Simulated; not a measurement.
## SrTe (Pm-3m): phonons and vibrational spectra

Aim: the vibrations of SrTe (Pm-3m), their spectra, and whether the structure is stable.

Method: DFT LDA, scalar-relativistic, plane waves, PAW.

Most raw output is cut from this account.

In doubt: the program warns that the response may not be converged on this k-mesh (steps 6, 7), which bears on dielectric and field responses.

### Step 1. The structure

Symmetry: Pm-3m, No. 221, cubic system. Conventional cell: a = 4.088 Å, b = 4.088 Å, c = 4.088 Å, α = 90.00°, β = 90.00°, γ = 90.00°. Nearest to Sr lie 8 Te at 3.54 Å. Nearest to Te lie 8 Sr at 3.54 Å. Farther neighbours and most contacts between anions are not listed.

### Step 2. Bringing the structure to rest, smearing width 0.02 eV

The cell and atoms are relaxed, since residual forces and stress would shift the frequencies.

Input file input.yaml:

```yaml
crystal:
  lattice:
    - [4.087916, 0.0, 0.0]
    - [0.0, 4.087916, 0.0]
    - [0.0, 0.0, 4.087916]
  atoms:
    - { symbol: Sr, position: [0.0, 0.0, 0.0] }
    - { symbol: Te, position: [0.5, 0.5, 0.5] }
kpoints:
  mp_grid: { grid: [10, 10, 10] }
hamiltonian:
  xc: lda
scf:
  occupations: { method: gaussian, width: 0.02 }
output:
  forces: true
  stress: true
  eigenvalues: true
relax:
  adjacent_minimum: "off"
  f_tol: 0.005
  max_steps: 80
  cell: { stress_tol: 0.05 }
```

Launch:

```bash
dft run input.yaml --threads 4 --pin off --max-ram 7168MiB --backend cpu --events-out ev --progress --plain --runs-dir out
```

Wall time 6.1 s (4 threads of Arm Neoverse V1, shared host); peak memory 0.39 GiB.

Relaxation path:

| step | energy less that of the first step (eV) | largest force component (eV/Å) | pressure (GPa) | volume (Å³) |
| --- | --- | --- | --- | --- |
| 1 | 0.0000 | 0.0000 | -3.26 | 68.31 |
| 2 | -0.0659 | 0.0000 | -0.33 | 62.83 |
| 3 | -0.0665 | 0.0000 | 0.05 | 62.27 |
| 4 | -0.0665 | 0.0000 | 0.00 | 62.35 |
| 5* | -0.0658 | 0.0000 | -0.01 | 62.35 |

Relaxation steps marked * repeat the geometry before them on a plane-wave basis chosen anew for their cell, so energy and pressure can jump there.

The run keeps the 48 symmetry operations that it works with, so distortions that break them were not tested.

| conventional cell, symmetrised | before | after | change |
| --- | --- | --- | --- |
| a (Å) | 4.088 | 3.965 | -3.0 % |
| b (Å) | 4.088 | 3.965 | -3.0 % |
| c (Å) | 4.088 | 3.965 | -3.0 % |
| volume (Å³/atom) | 34.16 | 31.18 | -8.7 % |

Final coordinates:

```xyz
2
Lattice="3.9654 0.0000 0.0000 0.0000 3.9654 0.0000 0.0000 0.0000 3.9654" Properties=species:S:1:pos:R:3 pbc="T T T"
Sr    0.0000    0.0000    0.0000
Te    1.9827    1.9827    1.9827
```

Numbers from this step:

- pressure: -0.006474 GPa
- gap on the k-mesh: 0.1996 eV
- volume per atom: 31.18 Å³
- direct gap on mesh: 0.1996 eV

In this step the volume went from 34.16 to 31.18 Å³/atom.

### Step 3. Bringing the structure to rest, smearing width 0.01 eV

The relaxation is repeated from its end, on the mesh and smearing that suit the cell and gap now reached.

input.yaml, the sections that differ from step 2:

```yaml
crystal:
  lattice:
    - [3.9653826987, 0.0, 0.0]
    - [0.0, 3.9653826987, 0.0]
    - [0.0, 0.0, 3.9653826987]
  atoms:
    - { symbol: Sr, position: [0.0, 0.0, 0.0] }
    - { symbol: Te, position: [0.5, 0.5, 0.5] }
scf:
  occupations: { method: gaussian, width: 0.01 }
# kpoints, hamiltonian, output, relax: as in step 2
```

Elapsed: 2.8 s, on 4 threads; peak memory 0.38 GiB.

Little changed from the start: no atom moved by 0.005 Å and no cell edge by 0.1 %.

Numbers from this step:

```yaml
pressure: -0.006475 GPa
```

In this step the volume went from 31.18 to 31.18 Å³/atom.

### Step 4. Tight relaxation

Phonons need a cell at rest on their own settings, so the relaxation is repeated with tight tolerances on forces and stress on the k mesh and occupations of the first response run.

input.yaml, the sections that differ from step 3:

```yaml
kpoints:
  mp_grid: { grid: [12, 12, 12] }
relax:
  adjacent_minimum: "off"
  f_tol: 0.001
  max_steps: 60
  cell: { stress_tol: 0.01 }
# crystal, hamiltonian, scf, output: as in step 3
```

Wall time 5.6 s (4 threads); peak memory 0.4 GiB.

Little changed from the start: no atom moved by 0.005 Å and no cell edge by 0.1 %.

Numbers from this step:

```yaml
pressure: 8.10e-4 GPa
gap_on_the_k_mesh: 0.1997 eV
volume_per_atom: 31.17 Å³
direct_gap_on_mesh: 0.1997 eV
```

The forces vanish by symmetry and the pressure is 0.001 GPa, within the tolerances set. The cell now holds 31.17 Å³/atom.

### Step 5. Linear response at the zone centre

The zone centre comes first: it holds the modes that light can see, as far as symmetry allows. No field response is asked.

input.yaml, the sections that differ from step 4:

```yaml
crystal:
  lattice:
    - [3.9650091002, 0.0, 0.0]
    - [0.0, 3.9650091002, 0.0]
    - [0.0, 0.0, 3.9650091002]
  atoms:
    - { symbol: Sr, position: [0.0, 0.0, 0.0] }
    - { symbol: Te, position: [0.5, 0.5, 0.5] }
output:
  eigenvalues: true
phonons:
  method: dfpt
# kpoints, hamiltonian, scf: as in step 4
# relax: removed
```

Wall time 17 s (4 threads); peak memory 0.81 GiB; 64 s of CPU time.

Numbers from this step:

| Item | Value |
| --- | --- |
| sum-rule residual before enforcement | 7.13e-5 eV/Å² |
| point group | m-3m |
| highest optical mode at the zone centre (no LO-TO term) | 83.95 cm⁻¹ |
| lowest optical zone-centre mode | 83.95 cm⁻¹ |

Without the LO-TO term. Patterns of degenerate modes are one choice out of their space. Modes at Γ, with each element's share of the kinetic energy:

| mode | frequency (cm⁻¹) | symmetry | Sr % | Te % |
| --- | --- | --- | --- | --- |
| 1 | 0.0 | acoustic | 41 | 59 |
| 2 | 0.0 | acoustic | 41 | 59 |
| 3 | 0.0 | acoustic | 41 | 59 |
| 4 | 84.0 | T1u | 59 | 41 |
| 5 | 84.0 | T1u | 59 | 41 |
| 6 | 84.0 | T1u | 59 | 41 |

Displacements in mode 5 (84.0 cm⁻¹), the largest set to 1:
```
Sr1  0.00  0.00  1.00
Te2  0.00  0.00 -0.69
```

Before it was imposed, the acoustic sum rule was missed by 7.1e-5 eV/Å². Small misses are needed for a sound result but don't prove that mesh and cutoff are converged. The lowest optical mode is real, 84.0 cm⁻¹.

### Step 6. Response at finite wavevector

Stability and thermal properties need the whole zone. Linear response on a 4×4×4 q mesh gives force constants as far as a supercell of that size would.

input.yaml: that of step 5 with these lines changed.

```diff
@@ -18 +18,8 @@
   method: dfpt
+  qmesh: [4, 4, 4]
+  temperatures: { t_max: 1000, t_step: 50 }
+  qpath:
+    path:
+      - [[0.0, 0.0, 0.0], [0.0, 0.5, 0.0], [0.5, 0.5, 0.0], [0.0, 0.0, 0.0], [0.5, 0.5, 0.5], [0.0, 0.5, 0.0]]
+      - [[0.5, 0.5, 0.5], [0.5, 0.5, 0.0]]
+    npoints: 10
```

It took 8.9 min on 4 threads; peak memory 2.4 GiB; 35 min of CPU time.

This step gave:

| Quantity | Value |
| --- | --- |
| sum-rule residual before enforcement | 8.04e-5 eV/Å² |
| lowest frequency on the path | -58.46 cm⁻¹ |
| highest frequency on the path or at a solved wavevector | 153.2 cm⁻¹ |
| lowest mode on the q mesh (acoustic modes at Γ apart) | -58.46 cm⁻¹ |

Frequencies (cm⁻¹) solved at each irreducible wavevector; negative means imaginary. Frequencies by wavevector, by row:

| q in reciprocal lattice units | star | mode 1 | mode 2 | mode 3 | mode 4 | mode 5 | mode 6 |
| --- | --- | --- | --- | --- | --- | --- | --- |
| 0 0 0 | 1 | 0 | 0 | 0 | 84 | 84 | 84 |
| 0 0 0.25 | 6 | 22.9 | 22.9 | 74.3 | 74.3 | 81.2 | 152 |
| 0 0 -0.5 | 3 | 48.4 | 48.4 | 51 | 51 | 113.6 | 152.8 |
| 0 0.25 0.25 | 12 | 20 | 63.7 | 66.3 | 88.2 | 104.3 | 121.5 |
| 0 0.25 -0.5 | 12 | 19.3 | 46.1 | 77.6 | 80.9 | 111.5 | 125.5 |
| 0 -0.5 -0.5 | 3 | -58.5 | 41.4 | 81.8 | 81.8 | 116.4 | 116.4 |
| 0.25 0.25 0.25 | 8 | 69.8 | 69.8 | 85.4 | 96.8 | 96.8 | 102.1 |
| 0.25 0.25 -0.5 | 12 | 73 | 76.7 | 78.2 | 83.3 | 106 | 112.6 |
| 0.25 -0.5 -0.5 | 6 | 66.1 | 83.4 | 85.8 | 85.8 | 111.8 | 111.8 |
| -0.5 -0.5 -0.5 | 1 | 89.3 | 89.3 | 89.3 | 107.3 | 107.3 | 107.3 |

Interpolated from a 4×4×4 q mesh, with the LO-TO term (at Γ the limit along the path; where Γ stands inside the path, tables give the limit on arrival). The phonon branches at the labelled points (cm⁻¹):

| point | branch 1 | branch 2 | branch 3 | branch 4 | branch 5 | branch 6 |
| --- | --- | --- | --- | --- | --- | --- |
| Γ | 0 | 0 | 0 | 84 | 84 | 147 |
| halfway | 23 | 23 | 74 | 74 | 81 | 152 |
| X | 48 | 48 | 51 | 51 | 114 | 153 |
| halfway | 19 | 46 | 78 | 81 | 112 | 126 |
| M | -58 | 41 | 82 | 82 | 116 | 116 |
| halfway | 20 | 64 | 66 | 88 | 104 | 122 |
| Γ | 0 | 0 | 0 | 84 | 84 | 147 |
| halfway | 70 | 70 | 85 | 97 | 97 | 102 |
| R | 89 | 89 | 89 | 107 | 107 | 107 |
| halfway | 73 | 77 | 78 | 83 | 106 | 113 |
| X | 48 | 48 | 51 | 51 | 114 | 153 |
| jump to R | 89 | 89 | 89 | 107 | 107 | 107 |
| halfway | 66 | 83 | 86 | 86 | 112 | 112 |
| M | -58 | 41 | 82 | 82 | 116 | 116 |

The phonon density of states has structure finer than the step of the table below, so its rows give means over 10 cm⁻¹, whole bins alone (the curve runs from -59 to 153 cm⁻¹). Peaks (cm⁻¹: height): 83.0: 0.120, 109.0: 0.104.

Tetrahedra on a 16×16×16 mesh, mean over bins of 2 cm-1. Interpolated from a 4×4×4 q mesh. Phonon density of states against wavenumber; means over each step:

| wavenumber (cm⁻¹) | phonon density of states (1/cm⁻¹/cell) |
| --- | --- |
| -50 | 0.00131 |
| -40 | 0.00182 |
| -30 | 0.00190 |
| -20 | 0.00172 |
| -10 | 0.00169 |
| 0 | 0.00199 |
| 10 | 0.00362 |
| 20 | 0.0113 |
| 30 | 0.0206 |
| 40 | 0.0264 |
| 50 | 0.0426 |
| 60 | 0.0514 |
| 70 | 0.0640 |
| 80 | 0.0953 |
| 90 | 0.0787 |
| 100 | 0.0449 |
| 110 | 0.0886 |
| 120 | 0.0251 |
| 130 | 0.0153 |
| 140 | 0.0144 |

The partial phonon density of states has structure finer than the step of the table below, so its rows give means over 5 cm⁻¹, whole bins alone (the curve runs from -66.7 to 168 cm⁻¹). Peaks (cm⁻¹: height): Sr 48.3: 0.0298, 61.6: 0.0367, 83.7: 0.0460, 108.8: 0.0539; Te 46.8: 0.0267, 85.2: 0.0785, 108.8: 0.0431.

Phonopy on the run's constants, 15x15x15 mesh, Gaussian sigma 2.0 cm-1. Interpolated from a 4×4×4 q mesh. Table of partial phonon density of states by wavenumber; means over each step; values in 1/cm⁻¹/cell:

| wavenumber (cm⁻¹) | Sr | Te |
| --- | --- | --- |
| -60 | 0 | 2.5e-4 |
| -55 | 0 | 6.5e-4 |
| -50 | 0 | 0.00211 |
| -45 | 5.7e-6 | 0.00180 |
| -40 | 4.4e-6 | 0.00244 |
| -35 | 1.7e-5 | 0.00222 |
| -30 | 4.3e-5 | 0.00169 |
| -25 | 2.0e-5 | 0.00223 |
| -20 | 5.3e-5 | 0.00151 |
| -15 | 1.4e-4 | 0.00346 |
| -10 | 1.7e-5 | 5.5e-4 |
| -5 | 8.6e-6 | 1.7e-5 |
| 0 | 7.1e-5 | 1.0e-4 |
| 5 | 3.4e-4 | 9.8e-4 |
| 10 | 8.6e-4 | 0.00278 |
| 15 | 0.00176 | 0.00510 |
| 20 | 0.00305 | 0.00678 |
| 25 | 0.00608 | 0.0134 |
| 30 | 0.00885 | 0.0159 |
| 35 | 0.00610 | 0.0130 |
| 40 | 0.00743 | 0.0126 |
| 45 | 0.0200 | 0.0208 |
| 50 | 0.0268 | 0.0206 |
| 55 | 0.0206 | 0.0169 |
| 60 | 0.0316 | 0.0243 |
| 65 | 0.0291 | 0.0268 |
| 70 | 0.0303 | 0.0297 |
| 75 | 0.0381 | 0.0398 |
| 80 | 0.0383 | 0.0489 |
| 85 | 0.0424 | 0.0738 |
| 90 | 0.0276 | 0.0471 |
| 95 | 0.0215 | 0.0283 |
| 100 | 0.0240 | 0.0225 |
| 105 | 0.0388 | 0.0300 |
| 110 | 0.0517 | 0.0408 |
| 115 | 0.0392 | 0.0201 |
| 120 | 0.0186 | 0.00424 |
| 125 | 0.0124 | 0.00271 |
| 130 | 0.0137 | 0.00309 |
| 135 | 0.00972 | 0.00241 |
| 140 | 0.0124 | 0.00309 |
| 145 | 0.00946 | 0.00260 |
| 150 | 0.00748 | 0.00149 |
| 155 | 0.00147 | 2.1e-4 |
| 160 | 2.1e-5 | 1.4e-6 |
| 165 | 0 | 0 |

Second derivatives of the energy by pair, one row for each kind of neighbour of each atom listed. Each entry sums the pair over the periodic images of the supercell that the q mesh stands for, and in a polar crystal it holds the long-range dipole part too. Force constants by pair, by row:

| atom | neighbour | distance (Å) | third of the trace (eV/Å²) | along the pair's line (eV/Å²) |
| --- | --- | --- | --- | --- |
| Sr1 | itself | 0 | 2.721 | – |
| Sr1 | Te | 3.434 | -0.2602 | -0.456 |
| Sr1 | Sr | 3.965 | -0.0768 | -0.8611 |
| Sr1 | Sr | 5.607 | 0.008 | -0.1503 |
| Sr1 | Te | 6.575 | 0.0113 | 0.1064 |
| Sr1 | Sr | 6.868 | -0.0601 | -0.1529 |
| Te2 | itself | 0 | 3.039 | – |
| Te2 | Sr | 3.434 | -0.2602 | -0.456 |
| Te2 | Te | 3.965 | -0.11 | -1.002 |
| Te2 | Te | 5.607 | 0.0064 | -0.0561 |
| Te2 | Sr | 6.575 | 0.0113 | 0.1064 |
| Te2 | Te | 6.868 | -0.0577 | -0.1571 |

Symmetry leaves 10 wavevectors to solve. The lowest mode among them, the acoustic zeros apart, lies at q = (0, -0.5, -0.5) and is imaginary, 58.5i cm⁻¹, so the energy falls along it.

### Step 7. Finite displacements in a supercell

Finite displacements in a 2×2×2 supercell give force constants from forces alone. They are exact at the wavevectors that the supercell holds, where they check the linear-response result.

input.yaml: that of step 6 with these lines changed.

```diff
@@ -17,4 +17,4 @@
 phonons:
-  method: dfpt
-  qmesh: [4, 4, 4]
+  method: fd
+  supercell: [2, 2, 2]
   temperatures: { t_max: 1000, t_step: 50 }
```

Elapsed: 2.8 min, on 4 threads; peak memory 3.1 GiB; 11 min of CPU time.

Numbers from this step:

| Property | Result |
| --- | --- |
| atoms in the supercell | 16 |
| sum-rule residual before enforcement | 6.12e-4 eV/Å² |
| highest frequency on the path or at a solved wavevector | 152.8 cm⁻¹ |

Interpolated from a 2×2×2 supercell, rough between the solved points, with the LO-TO term (at Γ the limit along the path; where Γ stands inside the path, tables give the limit on arrival). Phonon branches along the path, in cm⁻¹:

| point | branch 1 | branch 2 | branch 3 | branch 4 | branch 5 | branch 6 |
| --- | --- | --- | --- | --- | --- | --- |
| Γ | 0 | 0 | 0 | 84 | 84 | 147 |
| halfway | 22 | 22 | 74 | 74 | 78 | 151 |
| X | 48 | 48 | 51 | 51 | 114 | 153 |
| halfway | -23 | 46 | 75 | 80 | 108 | 132 |
| M | -58 | 41 | 82 | 82 | 116 | 116 |
| halfway | -7 | 60 | 62 | 85 | 106 | 125 |
| Γ | 0 | 0 | 0 | 84 | 84 | 147 |
| halfway | 58 | 58 | 84 | 96 | 96 | 108 |
| R | 89 | 89 | 89 | 107 | 107 | 107 |
| halfway | 61 | 64 | 79 | 79 | 104 | 120 |
| X | 48 | 48 | 51 | 51 | 114 | 153 |
| jump to R | 89 | 89 | 89 | 107 | 107 | 107 |
| halfway | 48 | 82 | 84 | 84 | 113 | 113 |
| M | -58 | 41 | 82 | 82 | 116 | 116 |

Tetrahedra on a 16×16×16 mesh, mean over bins of 2 cm-1. Interpolated from a 2×2×2 supercell, rough between the solved points. The phonon density of states by wavenumber; read off at these points:

wavenumber (cm⁻¹), phonon density of states (1/cm⁻¹/cell) and a bar:
```
    -59.0      0.000 
    -53.0      0.003 #
    -47.0      0.003 #
    -41.0      0.004 #
    -37.0      0.004 #
    -31.0      0.004 #
    -25.0      0.004 #
    -19.0      0.004 #
    -13.0      0.003 #
     -7.0      0.003 #
     -1.0      0.004 #
      5.0      0.004 #
      9.0      0.006 ##
     15.0      0.011 ###
     21.0      0.018 #####
     27.0      0.020 ######
     33.0      0.023 ######
     39.0      0.026 #######
     45.0      0.036 ##########
     49.0      0.043 ############
     55.0      0.051 ##############
     61.0      0.051 ##############
     67.0      0.061 #################
     73.0      0.063 ##################
     79.0      0.091 #########################
     81.0      0.107 ##############################
     85.0      0.095 ###########################
     89.0      0.069 ###################
     95.0      0.033 #########
    101.0      0.039 ###########
    107.0      0.084 #######################
    113.0      0.056 ################
    119.0      0.030 ########
    125.0      0.022 ######
    131.0      0.019 #####
    135.0      0.018 #####
    141.0      0.018 #####
    147.0      0.015 ####
    153.0      0.001
```

At Γ the two methods differ by at most 0.0 cm⁻¹.

### Step 8. Outcome

```yaml
space_group_after_relaxation_within_0p01_a: Pm-3m
volume_per_atom: 31.2 Å³
gap_on_the_k_mesh: 0.200 eV
highest_optical_mode_at_the_zone_centre_no_lo_to_term: 84.0 cm⁻¹
lowest_optical_zone_centre_mode: 84.0 cm⁻¹
lowest_mode_on_the_q_mesh_acoustic_modes_at_gamma_apart: -58.5 cm⁻¹
highest_frequency_on_the_path_or_at_a_solved_wavevector: 153 cm⁻¹
imaginary_modes_on_the_4x4x4_q_mesh: yes
```

Modes are clearly imaginary (beyond 10i cm⁻¹) at 1 of the 10 irreducible wavevectors, most at q = (0, -0.5, -0.5) (58.5i cm⁻¹), so this structure is not a minimum of the energy. Without the field, the optical modes at Γ form one degenerate level at 84 cm⁻¹. Finite displacements and linear response differ by 0.0 cm⁻¹ in the highest zone-centre mode. In at least one run the field response is not settled by the k meshes in reach, so its dielectric tensor, Born charges and longitudinal modes are rough. Spin-orbit coupling is left out, which can matter for the heavy elements here. A phonon run warned that its eigensolver left some bands unconverged in a pass. These are harmonic frequencies at zero temperature: anharmonic shifts, linewidths and thermal expansion are left out.

[Logs are printed without paths, hosts, clocks, repeated set-up lines and the standing remarks that a program may print on its own settings, such as how far it seeks lower states.]

[Hosts, paths, dates, database ids (printed as entryN), source tags and the programs' standing remarks are cut or masked in the printed files.]
